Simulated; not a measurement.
# TaN (P-6m2) under uniaxial strain along c

Wanted: the shifts of the zone-centre modes of TaN (P-6m2) with strain.

Calculated with an electronic-structure code; DFT PBEsol, scalar-relativistic, plane waves, PAW; PAW set soft_1.

Report form: the programs' logs are mostly left out.

## 1. Starting point

Symmetry: P-6m2, No. 187, hexagonal system. The conventional cell has a = 2.938 Å, b = 2.938 Å, c = 2.883 Å, α = 90.00°, β = 90.00°, γ = 120.00°. Nearest to N lie 6 Ta at 2.23 Å. Nearest to Ta lie 6 N at 2.23 Å. Farther neighbours and most contacts between anions are not listed.

## 2. Relaxation

Harmonic phonons are second derivatives at a point where the forces vanish, and they are wanted at zero stress, so atoms and cell are relaxed first.

input.yaml reads:

```yaml
crystal:
  lattice:
    - [2.938, 0.0, 0.0]
    - [-1.469, 2.5443826363, 0.0]
    - [0.0, 0.0, 2.883]
  atoms:
    - { symbol: "N", position: [0.66666667, 0.33333333, 0.0] }
    - { symbol: Ta, position: [0.0, 0.0, 0.5] }
kpoints:
  mp_grid: { grid: [18, 18, 14] }
hamiltonian:
  xc: pbesol
  pseudopotentials: { kind: paw, paw: { folder: soft_1 }, xc_functional: pbe }
scf:
  occupations: { method: gaussian, width: 0.1 }
output:
  forces: true
  stress: true
  eigenvalues: true
relax:
  adjacent_minimum: "off"
  f_tol: 0.005
  max_steps: 80
  cell: { stress_tol: 0.05 }
```

The run is started by

```
$ dft run input.yaml --threads 4 --pin off --max-ram 10240MiB --backend cpu --events-out ev --progress --plain --runs-dir out
```

Wall time 24 s (4 threads of Intel Xeon at 2.50GHz (Skylake/Cascade Lake), shared host); peak memory 0.46 GiB; 86 s of CPU time.

Relaxation path:

```tsv
step	energy less that of the first step (eV)	largest force component (eV/Å)	pressure (GPa)	volume (Å³)
1	0.0000	0.0000	-4.93	21.55
2	-0.0026	0.0000	3.15	21.07
3	-0.0051	0.0000	0.11	21.25
4	-0.0051	0.0000	-0.01	21.25
5*	-0.0047	0.0000	-0.04	21.25
```

Relaxation steps marked * repeat the geometry before them on a plane-wave basis chosen anew for their cell, so energy and pressure can jump there.

Forces are held to the 12 operations that the run works with; a distortion that breaks them can't arise in this run.

```tsv
conventional cell, symmetrised	before	after	change
a (Å)	2.938	2.924	-0.5 %
b (Å)	2.938	2.924	-0.5 %
c (Å)	2.883	2.871	-0.4 %
volume (Å³/atom)	10.78	10.63	-1.4 %
```

Final coordinates:

```
N Ta
1.0
     2.92399    0.00000    0.00000
    -1.46200    2.53225    0.00000
     0.00000    0.00000    2.87059
N Ta
1 1
Direct
  0.66667 0.33333 0.00000
  0.00000 0.00000 0.50000
```

This step gave:

```yaml
pressure: -0.04293 GPa
volume_per_atom: 10.63 Å³
gap_on_the_k_mesh: 0 eV
```

In this step the volume went from 10.78 to 10.63 Å³/atom.

## 3. Tight relaxation

Phonons need small forces and stress, so the relaxation is finished with tight tolerances on 18×18×16 k points.

input.yaml, the sections that differ from step 2:

```yaml
crystal:
  lattice:
    - [2.9239930434, 0.0, 0.0]
    - [-1.4619965217, 2.5322522561, 0.0]
    - [0.0, 0.0, 2.8705888219]
  atoms:
    - { symbol: "N", position: [0.6666666667, 0.3333333333, 0.0] }
    - { symbol: Ta, position: [0.0, 0.0, 0.5] }
kpoints:
  mp_grid: { grid: [18, 18, 16] }
scf:
  occupations: { method: methfessel_paxton, width: 0.2 }
relax:
  adjacent_minimum: "off"
  f_tol: 0.001
  max_steps: 60
  cell: { stress_tol: 0.01 }
# hamiltonian, output: as in step 2
```

It took 21 s on 4 threads; peak memory 0.47 GiB.

Little changed from the start: no atom moved by 0.005 Å and no cell edge by 0.1 %.

Numbers from this step:

* pressure: -0.003181 GPa

The forces vanish by symmetry and the pressure is -0.003 GPa, within the tolerances set. The cell now holds 10.63 Å³/atom.

## 4. Modes at rest

The force constants come from the linear response of the density to a displacement.

The modes at rest are the reference of the series.

input.yaml, the sections that differ from step 3:

```yaml
crystal:
  lattice:
    - [2.9238313694, 0.0, 0.0]
    - [-1.4619156847, 2.5321122423, 0.0]
    - [0.0, 0.0, 2.8706066532]
  atoms:
    - { symbol: "N", position: [0.6666666667, 0.3333333333, 0.0] }
    - { symbol: Ta, position: [0.0, 0.0, 0.5] }
output:
  eigenvalues: true
phonons:
  method: dfpt
# kpoints, hamiltonian, scf: as in step 3
# relax: removed
```

The job ended after 53 s (4 threads; peak memory 0.94 GiB; 2.9 min of CPU time).

Numbers from this step:

- sum-rule residual before enforcement: 1.47e-5 eV/Å²
- point group: -6m2
- highest optical mode at the zone centre (no LO-TO term): 554.3 cm⁻¹
- lowest optical zone-centre mode: 532.2 cm⁻¹

Patterns of degenerate modes are one choice out of their space. The modes at Γ (shares of kinetic energy by element, %):

```tsv
mode	frequency (cm⁻¹)	symmetry	N %	Ta %
1	0.0	acoustic	7	93
2	0.0	acoustic	7	93
3	0.0	acoustic	7	93
4	532.2	E'	93	7
5	532.2	E'	93	7
6	554.3	A2''	93	7
```

Displacements in mode 5 (532.2 cm⁻¹), the largest set to 1:
```
N1   0.00  1.00  0.00
Ta2  0.00 -0.08  0.00
```

Displacements in mode 6 (554.3 cm⁻¹), the largest set to 1:
```
N1   0.00  0.00  1.00
Ta2  0.00  0.00 -0.08
```

Before it was imposed, the acoustic sum rule was missed by 1.5e-5 eV/Å². Small misses are needed for a sound result but don't prove that mesh and cutoff are converged. The lowest optical mode is real, 532 cm⁻¹.

## 5. Relaxation of a member: uniaxial strain of +4 % along c

The cell takes a uniaxial strain of +4 % along c. The strained length and the angles are held, while the rest of the cell and the atoms relax.

input.yaml, the sections that differ from step 4:

```yaml
crystal:
  lattice:
    - [2.909154128, 0.0, 0.0]
    - [-1.454577064, 2.5194013784, 0.0]
    - [0.0, 0.0, 2.9854309192]
  atoms:
    - { symbol: "N", position: [0.6666666672, 0.3333333328, 0.0] }
    - { symbol: Ta, position: [-6.0e-10, 6.0e-10, 0.5] }
output:
  forces: true
  stress: true
  eigenvalues: true
relax:
  adjacent_minimum: "off"
  f_tol: 0.001
  max_steps: 60
  cell: { stress_tol: 0.01, fix: [c, angles] }
# kpoints, hamiltonian, scf: as in step 4
# phonons: removed
```

Elapsed: 3.5 min, on 4 threads; peak memory 0.66 GiB; 7.2 min of CPU time.

Relaxation path:

```tsv
step	energy less that of the first step (eV)	largest force component (eV/Å)	pressure (GPa)	volume (Å³)
1	0.0000	0.0000	-10.66	21.88
2	-0.0002	0.0000	-8.59	21.74
3	-0.0004	0.0000	-9.71	21.82
4*	-0.0003	0.0000	-9.72	21.82
5	-0.0003	0.0000	-9.71	21.81
6*	-0.0002	0.0000	-9.71	21.81
```

Relaxation steps marked * repeat the geometry before them on a plane-wave basis chosen anew for their cell, so energy and pressure can jump there. Relaxation step 2 was tried and not accepted.

```tsv
conventional cell, symmetrised	before	after	change
a (Å)	2.909	2.905	-0.2 %
b (Å)	2.909	2.905	-0.2 %
c (Å)	2.985	2.985	-0.0 %
volume (Å³/atom)	10.94	10.91	-0.3 %
```

The relaxed structure:

```xyz
2
Lattice="2.9047 0.0000 0.0000 -1.4524 2.5156 0.0000 0.0000 0.0000 2.9854" Properties=species:S:1:pos:R:3 pbc="T T T"
N     1.4524    0.8385    0.0000
Ta    0.0000    0.0000    1.4927
```

This step gave:

| Item | Value |
| --- | --- |
| pressure | -9.707 GPa |
| volume per atom | 10.91 Å³ |

The largest force component left is 1.6e-4 meV/Å.

## 6. Zone-centre modes of the member: uniaxial strain of +4 % along c

The zone-centre modes follow for uniaxial strain of +4 % along c.

input.yaml, the sections that differ from step 5:

```yaml
crystal:
  lattice:
    - [2.9047478575, 0.0, 0.0]
    - [-1.4523739287, 2.5155854362, 0.0]
    - [0.0, 0.0, 2.9854309192]
  atoms:
    - { symbol: "N", position: [0.6666666683, 0.3333333317, 0.0] }
    - { symbol: Ta, position: [-1.6e-09, 1.6e-09, 0.5] }
output:
  eigenvalues: true
phonons:
  method: dfpt
# kpoints, hamiltonian, scf: as in step 5
# relax: removed
```

The job ended after 2.7 min (4 threads; peak memory 0.94 GiB).

This step gave:

| Property | Result |
| --- | --- |
| sum-rule residual before enforcement | 3.96e-5 eV/Å² |
| highest optical mode at the zone centre (no LO-TO term) | 495.6 cm⁻¹ |
| lowest optical zone-centre mode | 482.4 cm⁻¹ |

Patterns of degenerate modes are one choice out of their space. Modes at Γ, with each element's share of the kinetic energy:

```tsv
mode	frequency (cm⁻¹)	symmetry	N %	Ta %
1	0.0	acoustic	7	93
2	0.0	acoustic	7	93
3	0.0	acoustic	7	93
4	482.4	A2''	93	7
5	495.6	E'	93	7
6	495.6	E'	93	7
```

The lowest optical mode is real, 482 cm⁻¹, and the highest lies at 495.6 cm⁻¹.

Between step 4 and this run (strain 4 %) the value for the highest optical mode at the zone centre (no LO-TO term) moves from 554 cm⁻¹ to 496 cm⁻¹ (-11 %).

## 7. Relaxation of a member: uniaxial strain of -4 % along c

The cell takes a uniaxial strain of -4 % along c. The strained length and the angles are held, while the rest of the cell and the atoms relax.

input.yaml, the sections that differ from step 6:

```yaml
crystal:
  lattice:
    - [2.9405018342, 0.0, 0.0]
    - [-1.4702509171, 2.5465492883, 0.0]
    - [0.0, 0.0, 2.7557823872]
  atoms:
    - { symbol: "N", position: [0.6666666695, 0.3333333305, 0.0] }
    - { symbol: Ta, position: [-2.8e-09, 2.8e-09, 0.5] }
output:
  forces: true
  stress: true
  eigenvalues: true
relax:
  adjacent_minimum: "off"
  f_tol: 0.001
  max_steps: 60
  cell: { stress_tol: 0.01, fix: [c, angles] }
# kpoints, hamiltonian, scf: as in step 6
# phonons: removed
```

The job ended after 3.8 min (4 threads; peak memory 0.65 GiB; 8.1 min of CPU time).

Relaxation path:

```tsv
step	energy less that of the first step (eV)	largest force component (eV/Å)	pressure (GPa)	volume (Å³)
1	0.0000	0.0000	13.40	20.64
2	0.0001	0.0000	10.61	20.78
3	-0.0003	0.0000	11.82	20.72
4	-0.0003	0.0000	11.83	20.72
5*	-0.0005	0.0000	11.84	20.72
6	-0.0005	0.0000	11.83	20.72
7*	-0.0005	0.0000	11.83	20.72
```

Relaxation steps marked * repeat the geometry before them on a plane-wave basis chosen anew for their cell, so energy and pressure can jump there.

```tsv
conventional cell, symmetrised	before	after	change
a (Å)	2.941	2.946	+0.2 %
b (Å)	2.941	2.946	+0.2 %
c (Å)	2.756	2.756	+0.0 %
volume (Å³/atom)	10.32	10.36	+0.4 %
```

The relaxed structure:

```xyz
2
Lattice="2.9465 0.0000 0.0000 -1.4732 2.5517 0.0000 0.0000 0.0000 2.7558" Properties=species:S:1:pos:R:3 pbc="T T T"
N     1.4732    0.8506    0.0000
Ta    0.0000    0.0000    1.3779
```

Numbers from this step:

* pressure: 11.83 GPa
* volume per atom: 10.36 Å³

The largest force component left is 1.5e-4 meV/Å.

## 8. Zone-centre modes of the member: uniaxial strain of -4 % along c

The zone-centre modes follow for uniaxial strain of -4 % along c.

input.yaml, the sections that differ from step 7:

```yaml
crystal:
  lattice:
    - [2.9464691036, 0.0, 0.0]
    - [-1.4732345518, 2.5517170952, 0.0]
    - [0.0, 0.0, 2.7557823872]
  atoms:
    - { symbol: "N", position: [0.6666666678, 0.3333333322, 0.0] }
    - { symbol: Ta, position: [-1.1e-09, 1.1e-09, 0.5] }
output:
  eigenvalues: true
phonons:
  method: dfpt
# kpoints, hamiltonian, scf: as in step 7
# relax: removed
```

Run time: 2.8 min. Hardware: 4 threads; peak memory 0.93 GiB.

This step gave:

| Property | Result |
| --- | --- |
| sum-rule residual before enforcement | 8.16e-5 eV/Å² |
| highest optical mode at the zone centre (no LO-TO term) | 610.2 cm⁻¹ |
| lowest optical zone-centre mode | 562.6 cm⁻¹ |

Patterns of degenerate modes are one choice out of their space. The modes at Γ (shares of kinetic energy by element, %):

```tsv
mode	frequency (cm⁻¹)	symmetry	N %	Ta %
1	0.0	acoustic	7	93
2	0.0	acoustic	7	93
3	0.0	acoustic	7	93
4	562.6	E'	93	7
5	562.6	E'	93	7
6	610.2	A2''	93	7
```

Displacements in mode 4 (562.6 cm⁻¹), the largest set to 1:
```
N1   0.00  1.00  0.00
Ta2  0.00 -0.08  0.00
```

Displacements in mode 6 (610.2 cm⁻¹), the largest set to 1:
```
N1   0.00  0.00  1.00
Ta2  0.00  0.00 -0.08
```

The lowest optical mode is real, 563 cm⁻¹, and the highest lies at 610.2 cm⁻¹.

For the highest optical mode at the zone centre (no LO-TO term), step 4 gave 554 cm⁻¹; this run, with strain -4 %, gives 610 cm⁻¹ (+10 %).

## 9. All members side by side

The members are set side by side, also those not shown above.

Stress is positive in compression; energies are extrapolated to zero smearing, and E0 is that at rest; the edges not held and the atoms are relaxed in each cell; all runs use 18×18×16 k points and Methfessel-Paxton smearing of 0.2 eV. State of the crystal along the series:

```tsv
strain (%)	stress along the axis (GPa)	free strain along a (%)	free strain along b (%)	E - E0 (meV/atom)
-4	35.49	0.7742	0.7742	45.91
-3	25.95	0.5702	0.5702	25.29
-2	16.86	0.3727	0.3727	11.01
-1	8.216	0.1825	0.1825	2.688
0	-0.005693	0	0	0
1	-7.821	-0.1754	-0.1754	2.619
2	-15.26	-0.3428	-0.3428	10.26
3	-22.35	-0.502	-0.502	22.65
4	-29.12	-0.6527	-0.6527	39.55
```

Optical modes are counted from below at rest and tracked from member to member by their patterns, and modes that stay within 0.3 cm⁻¹ of each other stand once; labels, where given, are those at rest; the edges not held and the atoms are relaxed in each cell; all runs use 18×18×16 k points and Methfessel-Paxton smearing of 0.2 eV. Optical modes along the series:

```tsv
strain (%)	optical mode 1 E' (cm⁻¹)	optical mode 2 A2'' (cm⁻¹)
-4	562.6	610.2
-3	556.5	597.7
-2	549.2	584.2
-1	541	569.8
0	532.2	554.3
1	523.1	537.8
2	514	520.4
3	504.9	501.9
4	495.6	482.4
```

Value and slope at zero strain of a cubic (a lower polynomial where under five rows exist) through the rows within 2 % of rest. Slopes at rest:

```tsv
mode	frequency (cm⁻¹)	shift per percent of strain (cm⁻¹)	shift per GPa of compressive stress (cm⁻¹)
optical mode 1 E'	532.2	-8.96	1.12
optical mode 2 A2''	554.3	-15.98	1.99
```

## 10. Results

```json
{
 "members": "9",
 "highest optical mode at the zone centre (no LO-TO term), at rest": "554.3 cm⁻¹",
 "Young’s modulus along c": "801 GPa",
 "optical mode 1 E', shift per percent": "-8.96 cm⁻¹",
 "optical mode 2 A2'', shift per percent": "-15.98 cm⁻¹"
}
```

The stress changes by 8.01 GPa for each percent, a Young’s modulus of 801 GPa along c. For each percent the free edge responds with -0.18 %. The fastest shift in the table of slopes is -16.0 cm⁻¹ for each percent (optical mode 2 A2''), or 2.0 cm⁻¹ for each GPa of compressive stress. For small strain, the measured shift of a line that Raman or infrared light can see, divided by its slope, estimates the stress, if the state of stress is of this kind. These are harmonic frequencies at zero temperature: anharmonic shifts, linewidths and thermal expansion are left out. Spin-orbit coupling is left out, which can matter for the heavy elements here. With no gap, or one that is small against the smearing, the frequencies hang on the k mesh and the smearing, most of all near Kohn anomalies. The PAW files were made for PBE; the program adapts parts of them to the functional of the run, but their partial waves stay those of PBE, an approximation that was not tested in this session. Only the zone centre was solved, so an instability at another wavevector cannot show here.

[Logs are printed without paths, hosts, clocks, repeated set-up lines and the standing remarks that a program may print on its own settings, such as how far it seeks lower states.]

[Hosts, paths, dates, database ids (printed as entryN), source tags and the programs' standing remarks are cut or masked in the printed files.]
